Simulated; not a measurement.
**BAs (F-43m): least direct gap against volume**

The cell of BAs (F-43m) is scaled evenly and the response computed anew at each volume, on one mesh.

Cell: a, b, c = 3.378, 3.378, 3.378 Å (primitive vectors), 2 atoms.

Method: PBE, independent particles, k-mesh 8×8×8 with interpolation inside its cells, Gaussian parameter 0.1 eV.

Launch of the response step: `dft run input.yaml --threads 4 --pin off --max-ram 8192MiB --backend cpu --events-out ev --progress --plain --runs-dir out`. The series took 15 s in all, on 4 threads of Intel(R) Xeon(R) Platinum 8488C (Sapphire Rapids), on a shared host.

| V/V₀ | V (Å³, primitive cell) | least direct gap (eV) |
| --- | --- | --- |
| 0.94 | 25.62 | 3.3616 |
| 0.96 | 26.16 | 3.3334 |
| 0.98 | 26.71 | 3.3065 |
| 1.00 | 27.25 | 3.2808 |
| 1.02 | 27.80 | 3.2563 |
| 1.04 | 28.34 | 3.2327 |
| 1.06 | 28.89 | ? |

For small changes the quantity should be close to linear in ln V.

Working, on the rows shown:

| x = ln(V/V₀) | y = least direct gap |
| --- | --- |
| -0.0618754 | 3.3616 |
| -0.040822 | 3.3334 |
| -0.0202027 | 3.3065 |
| 0 | 3.2808 |
| 0.0198026 | 3.2563 |
| 0.0392207 | 3.2327 |

Means: x̄ = -0.010646, ȳ = 3.2952. Σ(x − x̄)(y − ȳ) = -0.009117, Σ(x − x̄)² = 0.007154. Slope = -0.009117 / 0.007154 = -1.274; intercept = ȳ − slope · x̄ = 3.2816. The line misses the rows shown by at most 0.0011 eV.

Problem. Predict the last column of the withheld row from the fit.

Solution. At x = 0.058269 the line gives y = 3.2074 eV. The run gave 3.2100 eV, so the extrapolation is off by 0.0026 eV, 1.7 % of the range in the table.

Between the rows on either side of x = 0 the slope is (3.2563 − 3.3065) / (0.019803 − (-0.020203)) = -1.255. That is a volume deformation potential of -1.3 eV: the least direct gap on this mesh widens by 13 meV for each per cent of compression. PBE gaps are as a rule too small. Spin-orbit coupling is left out.
